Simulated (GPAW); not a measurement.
# Angle-resolved view of the (111) face of fcc Pb (6-atom slab), part 2 of 2

Aim: the bands that angle-resolved photoemission would see on the (111) face of fcc Pb (6-atom slab), and the vacuum level. Spin–orbit coupling is left out of the bands unless a step names it.

GPAW 26.7.0; DFT, PBEsol, PAW datasets of GPAW, plane waves, scalar-relativistic.

So far: The starting structure; Relaxing the atoms.

## (3) Bands by layer

The main run: bands along the zone's path, each state's share in the top and middle regions, the DOS and the planar potential.

run.py

```python
import json
import numpy as np
from ase import Atoms
from ase.parallel import paropen
from gpaw import GPAW, PW, FermiDirac, Mixer, MixerDif, setup_paths

setup_paths.insert(0, '.')
atoms = Atoms(['Pb', 'Pb', 'Pb', 'Pb', 'Pb', 'Pb'],
              cell=[[3.500207, 0.0, 0.0], [1.750103, 3.031268, 0.0], [0.0, 0.0, 28.289535]],
              scaled_positions=[[-0.0, -0.0, 0.750309], [0.333333, 0.333333, 0.654014], [0.666667, 0.666667, 0.550512], [0.0, 0.0, 0.449488], [0.333333, 0.333333, 0.345984], [0.666667, 0.666667, 0.249693]],
              pbc=(True, True, True))
params = dict(mode=PW(420),
              xc='PBEsol',
              kpts={'size': (12, 12, 1), 'gamma': True},
              occupations=FermiDirac(0.05),
              nbands=-11,
              maxiter=200,
              txt='gs.txt',
              mixer=Mixer(0.05, 8, 80))
atoms.calc = calc = GPAW(**params)
atoms.get_potential_energy()
ef = calc.get_fermi_level()
nk, ns = len(calc.get_ibz_k_points()), calc.get_number_of_spins()
out = dict(free=atoms.get_potential_energy(force_consistent=True), ef=ef, nel=calc.get_number_of_electrons(), cell=atoms.cell[:], frac=atoms.get_scaled_positions(wrap=False),
           eig=[[calc.get_eigenvalues(k, s) for k in range(nk)] for s in range(ns)], forces=atoms.get_forces(apply_constraint=False))
out['v'] = calc.get_electrostatic_potential().mean(axis=(0, 1))
out['site_potential'] = calc.get_atomic_electrostatic_potentials()
dos = calc.dos(shift_fermi_level=False)
e = ef + np.arange(-30, 12, 0.05)
out['e'], out['dos'] = e - ef, dos.raw_dos(e, width=0.15)
kpts = [[-0.333333, 0.333333, 0.0], [-0.366667, 0.316667, 0.0], [-0.4, 0.3, 0.0], [-0.433333, 0.283333, 0.0], ..., [-0.35, 0.3, 0.0]]  # list cut here
bands = calc.fixed_density(kpts=kpts, symmetry='off', txt='bands.txt', convergence={'bands': -2})
out['band_e'] = [[bands.get_eigenvalues(k, s) for k in range(len(kpts))] for s in range(ns)]
bands.write('bands.gpw', mode='all')
with paropen('out.json', 'w') as f:
    json.dump(out, f, default=lambda a: a.tolist())
```

On the command line:

```bash
$ gpaw-setup -f PBEsol Pb > setup.log
$ OMP_NUM_THREADS=1 mpirun -n 4 gpaw python run.py > run.log
```

Numbers of over 12 decimals in the logs are rounded to 6 here.

The program printed:

```text
__  _  _
 | _ |_)|_||  |
 |__||  | ||/\| - 26.7.0

units:  Angstrom and eV
cores:  4
OpenMP: True

Versions:

Paths:

Git-hashes:

OMP_NUM_THREADS: 1

Environment variables:
  GPAW_CPUPY:          False
  GPAW_DEBUG:          False
  GPAW_MPI_BACKEND:    cgpaw
  GPAW_MPI_OPTIONS:    None
  GPAW_NO_C_EXTENSION: False
  GPAW_NO_GPU_MPI:     False
  GPAW_TRACE:          False
  GPAW_USE_GPUS:       False

Input parameters:
  mode=PW(ecut=420.0),
  kpts=MonkhorstPack(size=(12, 12, 1), gamma=True),
  maxiter=200,
  mixer=Pulay(name='pulay', nmaxold=8, beta=0.05, weight=80, sigma=0.015, g_ss=None),
  nbands=-11,
  occupations=Occupations(name='fermi-dirac', width=0.05, fixmagmom=False),
  xc=XC(name='PBEsol')

Diagonalizing LCAO Hamiltonian
Converting LCAO to pw mode

       Pb

            Pb

                 Pb

       Pb

            Pb

                 Pb

Atoms  # Å, Bohr magnetons
|   | symbol |        x |        y |         z |    initial magnetic moments |
|---|--------|----------|----------|-----------|-----------------------------|
| 0 |     Pb | 0.000000 | 0.000000 | 21.225893 | ( 0.0000,  0.0000,  0.0000) |
| 1 |     Pb | 1.750102 | 1.010422 | 18.501752 | ( 0.0000,  0.0000,  0.0000) |
| 2 |     Pb | 3.500208 | 2.020846 | 15.573728 | ( 0.0000,  0.0000,  0.0000) |
| 3 |     Pb | 0.000000 | 0.000000 | 12.715807 | ( 0.0000,  0.0000,  0.0000) |
| 4 |     Pb | 1.750102 | 1.010422 |  9.787726 | ( 0.0000,  0.0000,  0.0000) |
| 5 |     Pb | 3.500208 | 2.020846 |  7.063699 | ( 0.0000,  0.0000,  0.0000) |

Unit cell  # Å
| periodic |        x |        y |         z |   lengths |    angles |
|----------|----------|----------|-----------|-----------|-----------|
|      yes | 3.500207 | 0.000000 |  0.000000 |  3.500207 | 90.000000 |
|      yes | 1.750103 | 3.031268 |  0.000000 |  3.500207 | 90.000000 |
|      yes | 0.000000 | 0.000000 | 28.289535 | 28.289535 | 60.000006 |

Number of symmetries: 1
Symmetry operations  # r_c * U_cc + t_c -> r_c
|   | kind |            matrix            |
|---|------|------------------------------|
| 0 |  E   |  1, 0, 0,  0, 1, 0,  0, 0, 1 |

BZ-sampling:
  Number of BZ points: 144
  Number of IBZ points: 74

  Monkhorst-Pack size: [12, 12, 1]
  Monkhorst-Pack shift: [0.041667, 0.041667, 0.0]

K-points  # in reciprocal-cell coordinates
|     |                                coordinates |     weight |
|-----|--------------------------------------------|------------|
|   0 | ( -0.00000000,  -0.00000000,   0.00000000) | 0.00694444 |
|   1 | ( -0.00000000,   0.08333333,   0.00000000) | 0.01388889 |
|   2 | ( -0.00000000,   0.16666667,   0.00000000) | 0.01388889 |
|   3 | ( -0.00000000,   0.25000000,   0.00000000) | 0.01388889 |
|   4 | ( -0.00000000,   0.33333333,   0.00000000) | 0.01388889 |
|   5 | ( -0.00000000,   0.41666667,   0.00000000) | 0.01388889 |
|   6 | ( -0.00000000,   0.50000000,   0.00000000) | 0.00694444 |
|   7 | (  0.08333333,  -0.41666667,   0.00000000) | 0.01388889 |
|   8 | (  0.08333333,  -0.33333333,   0.00000000) | 0.01388889 |
|   9 | (  0.08333333,  -0.25000000,   0.00000000) | 0.01388889 |
| ... |                                            |            |
|  73 | (  0.50000000,   0.50000000,   0.00000000) | 0.00694444 |

Plane wave coefficients: 5898
Cutoff: 420.0 eV

Spin-components: 1 (collinear spins)
Bands:           53
Projectors:      36
Spin-degeneracy: 2
Datatype:        complex128

  Storage: CPU
  Wave functions: 369_295_520 bytes (92_323_880 per core)
  Projectors: 146_324_640 bytes (36_581_160 per core)

Parallelization:
  kpt:    4
  domain: 1
  band:   1

Density:
  Valence electrons: 84.0
  Components: 1
  Grid points: [ 18  18 135]
  Charge: 0.0  # |e|

Potential:
  Grid points: [ 18  18 135]

species:
  Pb:
    name:    Lead
    Z:       82.0
    valence: 14
    core:    68
    charge:  0.0  # [|e|]
    compensation charges:
      type: gauss
      rc: 0.38  # [Å]
      lmax: 2
    cutoffs:
      filter: 2.36  # [Å]
      core: 2.43  # [Å]
    projectors
    | kind |    occ | energy [eV] | rcut [Å] |
    |------|--------|-------------|----------|
    |   6s |  2.000 |     -12.024 |    1.259 |
    |   6p |  2.000 |      -3.525 |    1.275 |
    |   5d | 10.000 |     -21.194 |    1.217 |
    |    s |        |      15.187 |    1.259 |
    |    p |        |      23.686 |    1.275 |
    |    d |        |       6.017 |    1.217 |

    Using partial waves for Pb as LCAO basis

Reference energy: -3402737.965563  # eV

eigensolver:
  PPCG
  Converge bands: occupied
  niter=2

density mixing:
  Pulay-Mixer
  Linear mixing parameters: 0.05
  Old densities: 8
  Fourier metric: weight=80, sigma=0.015

occupation numbers:
  Fermi-Dirac:
    width: 0.0500  # eV

poisson solver:
  ecut: 3360.0  # eV

xc functional:
  name: PBEsol with 2 nearest neighbor stencil

Initialization done in: 3.655 s

convergence criteria:
- Maximum [total energy] change in last 3 cyles: 0.0005 eV / valence electron
- Maximum integral of absolute [dens]ity change: 0.0001 electrons / valence electron
- Maximum integral of absolute [eigenst]ate change: 4e-08 eV^2 / valence electron
maximum number of iterations: 200

SCF iterations
|iter     |     time |      energy | eigst |  dens |
|---------|----------|-------------|-------|-------|
|iter:   1|       0s |  -24.766989 | -0.09 |       |
|iter:   2|      13s |  -24.782474 | -1.61 | -1.72 |
|iter:   3|      25s |  -24.749744c| -2.69 | -1.78 |
|iter:   4|      38s |  -24.704083 | -2.64 | -1.84 |
|iter:   5|      50s |  -24.687613 | -2.98 | -2.04 |
|iter:   6|      63s |  -24.686229c| -3.54 | -2.24 |
|iter:   7|      75s |  -24.685577c| -4.64 | -2.36 |
|iter:   8|      88s |  -24.684412c| -4.20 | -2.39 |
|iter:   9|     101s |  -24.684045c| -4.21 | -2.62 |
|iter:  10|     113s |  -24.684028c| -4.21 | -2.80 |
|iter:  11|     126s |  -24.684039c| -5.19 | -3.71 |
|iter:  12|     139s |  -24.684054c| -5.74 | -3.75 |
|iter:  13|     151s |  -24.684073c| -5.65 | -3.78 |
|iter:  14|     164s |  -24.684075c| -6.31 | -4.27c|
|iter:  15|     176s |  -24.684078c| -6.72 | -4.39c|
|iter:  16|     189s |  -24.684078c| -7.30 | -4.48c|
|iter:  17|     201s |  -24.684078c| -7.37 | -4.50c|
|iter:  18|     214s |  -24.684079c| -7.19 | -4.59c|
|iter:  19|     227s |  -24.684079c| -7.72c| -4.72c|

Converged in 19 steps
SCF loop duration: 238.690 s (12.563 s/step)
Energy contributions relative to reference atoms: (reference = -3402737.965563)

Energy contributions:
  Kinetic:          46.061543
  Coulomb:         -47.500502
  Zero:              0.322273
  External:          0.000000
  Xc:              -23.553772
  Entropy:          -0.027242
  Spinorbit:         0.000000
  ----------------------------
  Free energy:     -24.697700
  Extrapolated:    -24.684079

dipole moment: (-44.365215, -25.614270, 0.000144)  # |e|*Ang

Fermi level: 2.960
Eigenvalues  # (at kpt = [-0.000, -0.000, 0.000])
| band index |      eig [eV] | occ [0-2] |
|------------|---------------|-----------|
|          0 |       -14.044 |     2.000 |
|        ... |               |           |
|         31 |        -8.385 |     2.000 |
|         32 |        -7.874 |     2.000 |
|         33 |        -6.920 |     2.000 |
|         34 |        -6.017 |     2.000 |
|         35 |        -5.371 |     2.000 |
|         36 |        -0.774 |     2.000 |
|         37 |         0.408 |     2.000 |
|         38 |         2.069 |     2.000 |
|         39 |         4.069 |     0.000 |
|         40 |         5.710 |     0.000 |
|         41 |         6.800 |     0.000 |
|         42 |         6.906 |     0.000 |
|         43 |         8.615 |     0.000 |
|         44 |         8.620 |     0.000 |
|         45 |         8.620 |     0.000 |
|         46 |         8.625 |     0.000 |
|        ... |               |           |
|         52 |         9.693 |     0.000 |

No gap
No difference between direct/indirect transitions

Forces  # eV/Ang
|        x |        y |        z |
|----------|----------|----------|
| -0.00000 | -0.00000 | -0.02563 |  # Pb   0
|  0.00000 |  0.00000 | -0.01729 |  # Pb   1
| -0.00000 | -0.00000 |  0.04609 |  # Pb   2
|  0.00000 | -0.00000 | -0.04615 |  # Pb   3
|  0.00000 |  0.00000 |  0.01787 |  # Pb   4
| -0.00000 | -0.00000 |  0.02464 |  # Pb   5

Force computation time: 0.947  # s
```

Wall time 6.6 min (4 MPI ranks of Arm Neoverse V1, shared host).

Numbers from this step:

```yaml
work_function_upper_face: 3.934 eV
work_function_lower_face: 3.934 eV
dos_at_the_fermi_level: 3.307 states/eV/cell
```

A(k,E), total over k along the path and E. Zero: Fermi level.

Ten even steps from '_' (0.0 eV⁻¹) to '@' (8.9 eV⁻¹), each cell a mean:
```
--..__..--::::::--______________::::..__..------::::::::..==
......----::..::::______________..::::__..::----++------::__
__..::----::::==..................::..::..__......--::::____
____------..--::..______..______..::....__....::--==::....__
__::--::__::::..__________________::::::........__::--....__
==::::..::--::..__________________..::::..__..______::::::--
::::....::--::........________......::..::::__________--==::
==::::--==--..______..........______..::....__________..--==
::====--==--....____________________::--::....________..::::
++==--====::____..______________....__::::........::--==++++
**++++--____..____..............____....--::::----------==**
......________....________________..____..::--------::::::..
__________________....________....________::::..::::::::____
______________________........______________::::::::..______
______________________________________________..____________
____________________________________________________________
____________________________________________________________
____________________________________________________________
____________________________________________________________
..----::..________________________________..::..::::::::::..
@@++::::::::..________________________..::::::::::----==**@@
..--::..........__________________..........::::----==++--..
```
Columns: k along the path (Å⁻¹) from 0 to 2.83; rows upwards: E (eV) from -7.7 to 2.44.

A(k,E), top over k along the path and E. Zero: Fermi level.

Ten even steps from '0' (0.00 eV⁻¹) to '9' (1.38 eV⁻¹), each cell a mean:
```
431153233000000023101332243224
112432132000000022301234534320
012442341221112222231011143300
003432421001110012210122333210
033302310000000002232111012220
433124310000000001332010002234
331234222210001222223200000333
532353100012221000132100000145
455432210000000001233210000133
544421012100000021022221123556
443200000122222200112233334334
010000000000000001001234432210
000000000100000100000122222100
000000000001110000000012110000
000000000000000000000000000000
000000000000000000000000000000
000000000000000000000000000000
000000000000000000000000000000
000000000000000000000000000000
244210000000000000000111222332
963321000000000000012334445579
023212110000000001122223344420
```
Columns: k along the path (Å⁻¹) from 0 to 2.83; rows upwards: E (eV) from -7.7 to 2.44.

A(k,E), middle over k along the path and E. Zero: Fermi level.

Ten even steps from '0' (0.00 eV⁻¹) to '9' (1.50 eV⁻¹), each cell a mean:
```
300121222000000021001432122113
010111122000000012101233433320
011222231111111112110011132200
002332321000000012100002332010
022311310000000002211011123110
322013200000000000221010002313
220122111100000111111200000342
521331000001110000111100000035
235233100000000000121110000012
331342000000000000032111112343
744300110000000000223212223447
121000011000000011001243332121
000000001210001210000211111200
000000000012221000000021222000
000000000000000000000001100000
000000000000000000000000000000
000000000000000000000000000000
000000000000000000000000000000
000000000000000000000000000000
122210000000000000000111112221
952111100000000000011111112369
132110110000000001100122334431
```
Columns: k along the path (Å⁻¹) from 0 to 2.83; rows upwards: E (eV) from -7.7 to 2.44.

Peaks of A(k,E) at the labelled points: for each region the eleven nearest the zero at most, each over 6 % of that point's highest, and the highest may be left out; weight and spread sum the levels within three half widths or 0.3 eV, so near peaks share levels. Peaks of the spectral function, the first 40 of 61 rows:

| point | weight on | E (eV) | A (1/eV) | weight near the peak | rms spread of levels (eV) |
| --- | --- | --- | --- | --- | --- |
| K | total | -7.04 | 15.18 | 6 | 0.06 |
| K | total | -2.46 | 9.965 | 3 | 0.003 |
| K | total | -2.02 | 7.697 | 3 | 0.09 |
| K | total | -1.08 | 8.053 | 3 | 0.057 |
| K | total | -0.22 | 8.335 | 3 | 0.045 |
| K | total | 2.28 | 6.887 | 3 | 0.107 |
| K | total | 2.5 | 4.296 | 3 | 0.107 |
| K | top | -6.94 | 3.006 | 0.974 | 0.026 |
| K | top | -2.46 | 0.949 | 0.275 | 0.003 |
| K | top | -2.02 | 1.102 | 0.532 | 0.096 |
| K | top | -1.84 | 1.115 | 0.532 | 0.096 |
| K | top | -1.16 | 1.511 | 0.615 | 0.06 |
| K | top | -0.22 | 1.565 | 0.552 | 0.043 |
| K | top | 2.28 | 1.302 | 0.524 | 0.1 |
| K | middle | -7.04 | 3.101 | 0.981 | 0.006 |
| K | middle | -2.46 | 2.317 | 0.721 | 0.004 |
| K | middle | -2.02 | 0.721 | 0.233 | 0.087 |
| K | middle | -1.08 | 1.503 | 0.549 | 0.054 |
| K | middle | -0.26 | 1.222 | 0.458 | 0.048 |
| K | middle | 2.28 | 1.044 | 0.431 | 0.103 |
| K | middle | 2.5 | 0.567 | 0.431 | 0.103 |
| Γ | total | -3.74 | 3.2 | 1 | 0 |
| Γ | total | -2.56 | 3.203 | 1 | 0 |
| Γ | total | -0.9 | 3.187 | 1 | 0 |
| Γ | total | 1.1 | 3.19 | 1 | 0 |
| Γ | top | -3.74 | 0.345 | 0.107 | 0 |
| Γ | top | -2.56 | 0.715 | 0.224 | 0 |
| Γ | top | -0.9 | 0.771 | 0.242 | 0 |
| Γ | top | 1.1 | 0.757 | 0.237 | 0 |
| Γ | middle | -3.74 | 0.673 | 0.211 | 0 |
| Γ | middle | -2.56 | 0.271 | 0.083 | 0 |
| Γ | middle | -0.9 | 0.439 | 0.138 | 0 |
| Γ | middle | 1.1 | 0.487 | 0.153 | 0 |
| M | total | -2.92 | 5.086 | 2 | 0.057 |
| M | total | -2.4 | 4.059 | 2 | 0.107 |
| M | total | -2.2 | 3.937 | 2 | 0.107 |
| M | total | 0.7 | 4.109 | 2 | 0.088 |
| M | total | 0.86 | 4.158 | 2 | 0.088 |
| M | total | 1.64 | 4.228 | 2 | 0.092 |
| M | total | 1.8 | 4.342 | 2 | 0.092 |

The planar mean, electrostatic potential oscillates, so the rows of the table below give means over windows of 2.88 Å about each position, cut where the curve ends. Its maxima inside the range that stand out by 2 % of the span (Å: eV): 8.4: 0.860, 11.2: 1.59, 14.1: 1.35, 17.1: 1.59, 19.9: 0.861. Its minima: 7.0: -21.5, 9.7: -21.6, 12.7: -21.6, 15.6: -21.6, 18.5: -21.6, 21.3: -21.5.

From the Fermi level. Planar mean, electrostatic potential against z; means over each step:

| z (Å) | planar mean, electrostatic potential (eV) |
| --- | --- |
| 1.44 | 3.93 |
| 4.32 | 3.65 |
| 7.20 | -7.35 |
| 10.08 | -7.31 |
| 12.96 | -7.36 |
| 15.84 | -7.31 |
| 18.72 | -7.46 |
| 21.60 | -6.95 |
| 24.48 | 3.85 |
| 27.36 | 3.93 |

The DOS has structure finer than the step of the table below, so its rows give means over 1 eV, whole bins alone (the curve runs from -18.5 to 2.5 eV). Peaks (eV: height): -16.9: 138.

DOS against E, zero at the Fermi level; means over each step:

| E (eV) | DOS (states/eV/cell) |
| --- | --- |
| -18 | 1.5e-4 |
| -17 | 59.3 |
| -16 | 0.728 |
| -15 | 0 |
| -14 | 0 |
| -13 | 0 |
| -12 | 0.0434 |
| -11 | 0.926 |
| -10 | 1.42 |
| -9 | 2.20 |
| -8 | 3.59 |
| -7 | 3.75 |
| -6 | 0.0757 |
| -5 | 0 |
| -4 | 0.454 |
| -3 | 2.41 |
| -2 | 4.40 |
| -1 | 2.91 |
| 0 | 3.25 |
| 1 | 3.93 |
| 2 | 4.24 |

Electrostatic potential energy averaged over the atom's compensation charge by atom:

| atom | electrostatic potential energy averaged over the atom's compensation charge (eV) |
| --- | --- |
| Pb1 | -121 |
| Pb2 | -121 |
| Pb3 | -121 |
| Pb4 | -121 |
| Pb5 | -121 |
| Pb6 | -121 |

States with weight above 0.08 nearest the zero at K of the zone, within the window kept, -8.0 to 2.5 eV (levels that the program groups as degenerate share a row):

| E (eV) | weight, total | weight, top | weight, middle |
| --- | --- | --- | --- |
| -2.45 | 2.00 | 0.20 | 0.34 |
| -2.45 | 1.00 | 0.08 | 0.39 |
| -2.03 | 2.00 | 0.26 | 0.17 |
| -1.84 | 1.00 | 0.27 | 0.07 |
| -1.19 | 1.00 | 0.32 | 0.16 |
| -1.07 | 2.00 | 0.29 | 0.39 |
| -0.30 | 1.00 | 0.16 | 0.24 |
| -0.20 | 2.00 | 0.40 | 0.22 |
| 2.29 | 2.00 | 0.39 | 0.31 |
| 2.51 | 1.00 | 0.14 | 0.12 |

States with weight above 0.08 nearest the zero at Γ of the zone, within the window kept, -8.0 to 2.5 eV (levels that the program groups as degenerate share a row):

| E (eV) | weight, total | weight, top | weight, middle |
| --- | --- | --- | --- |
| -3.73 | 1.00 | 0.11 | 0.21 |
| -2.55 | 1.00 | 0.22 | 0.08 |
| -0.89 | 1.00 | 0.24 | 0.14 |
| 1.11 | 1.00 | 0.24 | 0.15 |

States with weight above 0.08 nearest the zero at M of the zone, within the window kept, -8.0 to 2.5 eV (levels that the program groups as degenerate share a row):

| E (eV) | weight, total | weight, top | weight, middle |
| --- | --- | --- | --- |
| -2.98 | 1.00 | 0.08 | 0.18 |
| -2.87 | 1.00 | 0.27 | 0.16 |
| -2.41 | 1.00 | 0.14 | 0.08 |
| -2.20 | 1.00 | 0.21 | 0.14 |
| 0.69 | 1.00 | 0.16 | 0.21 |
| 0.87 | 1.00 | 0.15 | 0.13 |
| 1.63 | 1.00 | 0.14 | 0.15 |
| 1.81 | 1.00 | 0.26 | 0.13 |
| 2.17 | 1.00 | 0.07 | 0.22 |
| 2.47 | 1.00 | 0.17 | 0.02 |

The largest force component on a free atom is 0.026 eV/Å, so the atoms are at rest for these settings too.

## (4) Outcome

* work function: 3.93 eV

In words: The Fermi level of the (111) face of fcc Pb (6-atom slab) lies 3.93 eV below the vacuum. No level with weight over 0.3 between −3.0 and 2.5 eV at the labelled points has over 36 % of its weight in the top region and under 6 % in the middle, the test used here for a surface state; levels near these limits can still be surface states of a thicker slab. Small or evenly spaced maxima in the DOS and spectra can be ripples of the k-mesh or the slab's few quantum-well levels. Spin–orbit coupling is left out, which matters for the heavy atoms here.

[Logs are printed without paths, hosts, clocks, repeated set-up lines and the standing remarks that a program may print on its own settings, such as how far it seeks lower states.]

[Hosts, paths, dates, database ids (printed as entryN), source tags and the programs' standing remarks are cut or masked in the printed files.]

[Maps of the electrostatic potential energy from the unnamed code leave out the sawtooth potential of an applied field or a dipole correction, so their vacuum need not be flat; work functions include it.]
